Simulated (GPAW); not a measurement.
## ZnS (F-43m): refractive index against wavelength

The refractive index of ZnS (F-43m) below the direct gap (2.11 eV on the mesh) is read from one computed spectrum, n = √(Re ε).

Cell: a, b, c = 3.821, 3.821, 3.821 Å (primitive vectors), 2 atoms.

Method: GPAW 26.7.0, PBE, RPA, k-mesh 11×11×11, local fields up to 50 eV, Lorentzian half width 0.15 eV.

Launch of the response step: `OMP_NUM_THREADS=1 python df.py`. The run took 26 s, its band step included, on 1 thread of Intel(R) Xeon(R) Platinum 8375C CPU @ 2.90GHz (Ice Lake), on a shared host.

| wavelength (nm) | photon energy E (eV) | n |
| --- | --- | --- |
| 3000 | 0.413 | 2.3795 |
| 2000 | 0.620 | 2.3873 |
| 1550 | 0.800 | 2.3970 |
| 1310 | 0.946 | 2.4069 |
| 1064 | 1.165 | 2.4260 |
| 850 | 1.459 | ? |

In the single-oscillator model n² − 1 = E₀E_d/(E₀² − E²), so 1/(n² − 1) = E₀/E_d − E²/(E₀E_d) is linear in E².

Working, on the rows shown:

| x = E² (eV²) | y = 1/(n² − 1) |
| --- | --- |
| 0.170801 | 0.214499 |
| 0.384302 | 0.212802 |
| 0.639837 | 0.210721 |
| 0.895757 | 0.20863 |
| 1.35784 | 0.204688 |

Means: x̄ = 0.68971, ȳ = 0.21027. Σ(x − x̄)(y − ȳ) = -0.007058, Σ(x − x̄)² = 0.8539. Slope = -0.007058 / 0.8539 = -0.008265; intercept = ȳ − slope · x̄ = 0.21597. Turned back into n, the line misses the rows shown by at most 0.00031.

Problem. Fill in the last column of the withheld row.

Solution. At x = 2.1276 the line gives y = 0.19838, that is 2.4578. The run gave 2.4616, so the extrapolation is off by 0.0038, 5 % of the range in the table.

Refitted with all rows, the slope is -0.008607 and the intercept 0.21616. These give E₀ = √(intercept/−slope) = 5.01 eV and E_d = E₀/intercept = 23.2 eV; E₀ is 2.4 times the direct gap. The electronic limit at long wavelengths, without lattice vibrations, is n = √(1 + 1/intercept) = 2.372. The cell comes from an older database entry, whose edges can be off by a per cent or so. Excitons are left out; PBE gaps are as a rule too small. The values come from a sum over the points of one k-mesh and carry its error, which grows as the direct gap shrinks.
